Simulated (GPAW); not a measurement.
TiO2 (C2/m), treated twice.

It takes space group C2/m (No. 12, monoclinic). Conventional cell: a = 12.307 Å, b = 3.767 Å, c = 6.616 Å, α = 90.00°, β = 106.95°, γ = 90.00°. Nearest to Ti lie 5 O at 1.78 to 2.03 Å. Nearest to Ti lie 6 O at 1.86 to 2.16 Å. O has 3 Ti at 1.86 to 2.16 Å nearest. Nearest to O lie 3 Ti at 1.94 to 2.03 Å. Nearest to O lie 2 Ti at 1.78 to 1.87 Å. Nearest to O lie 3 Ti at 1.96 to 2.16 Å. Farther neighbours and most contacts between anions are not listed.

```cif
data_structure
_symmetry_space_group_name_H-M 'P 1'
_symmetry_Int_Tables_number 1
_cell_length_a 6.4354
_cell_length_b 6.4354
_cell_length_c 6.6162
_cell_angle_alpha 106.182
_cell_angle_beta 106.182
_cell_angle_gamma 34.036
_cell_volume 146.71
loop_
_atom_site_label
_atom_site_type_symbol
_atom_site_fract_x
_atom_site_fract_y
_atom_site_fract_z
_atom_site_occupancy
Ti1 Ti 0.80471 0.80471 0.71624 1
Ti2 Ti 0.09993 0.09993 0.71040 1
Ti3 Ti 0.19529 0.19529 0.28376 1
Ti4 Ti 0.90007 0.90007 0.28960 1
O5 O 0.05835 0.05835 0.36998 1
O6 O 0.63807 0.63807 0.70660 1
O7 O 0.13281 0.13281 0.00471 1
O8 O 0.94165 0.94165 0.63002 1
O9 O 0.73651 0.73651 0.34750 1
O10 O 0.86719 0.86719 0.99529 1
O11 O 0.26349 0.26349 0.65250 1
O12 O 0.36193 0.36193 0.29340 1
```

The cell and positions are those that the Materials Project relaxed with its own functionals (PBE, PBE+U or r2SCAN), kept fixed. This is not the form that TiO2 usually takes at ambient conditions.

The first (GPAW, G0W0 on LDA, PAW, 4×4×2 mesh, 174 bands, screening to 65 eV, Godby-Needs plasmon pole) moved the gap on the mesh from 2.68 eV to 4.78 eV.

**Question.** What gap does the second give (GPAW, G0W0 on LDA, PAW, 4×4×2 mesh, 174 bands, screening to 65 eV, full frequency, Hilbert transform)?

4.67 eV, that is −0.12 eV from the first. The treatment of frequency matters here.

These stock PAW sets were not made for GW.

In the G0W0 run levels were corrected at 2 k points alone, so a gap called «on the mesh» is the least over those, and an edge elsewhere would be missed.

Measured cost of this study's runs, whether or not they are used above (GPAW, LDA, TiO2, 12 atoms, k-mesh 4×4×2, cutoff 600 eV), all on 8 MPI ranks of Arm Neoverse V2, shared host:

| run | bands | screening cutoff | frequencies | wall time |
| --- | --- | --- | --- | --- |
| states at fixed density | 184 | – | – | 83 s |
| G0W0 | 174 | 65 eV | plasmon pole | 4.8 min |
| G0W0 | 174 | 65 eV | full frequency | 5 min |

Each time is that of one step. Some steps read the files of earlier runs, which need not all be listed here.

[Paths, hosts, dates, memory and timing lines, banners, echoed tables and standing remarks are left out of the program output.]

[Logs are printed without paths, hosts, clocks, repeated set-up lines and the standing remarks that a program may print on its own settings, such as how far it seeks lower states.]

[Runs of the session that timed out or met a known fault of the program may be left out.]

[Hosts, paths, dates, database ids (printed as entryN), source tags and the programs' standing remarks are cut or masked in the printed files.]
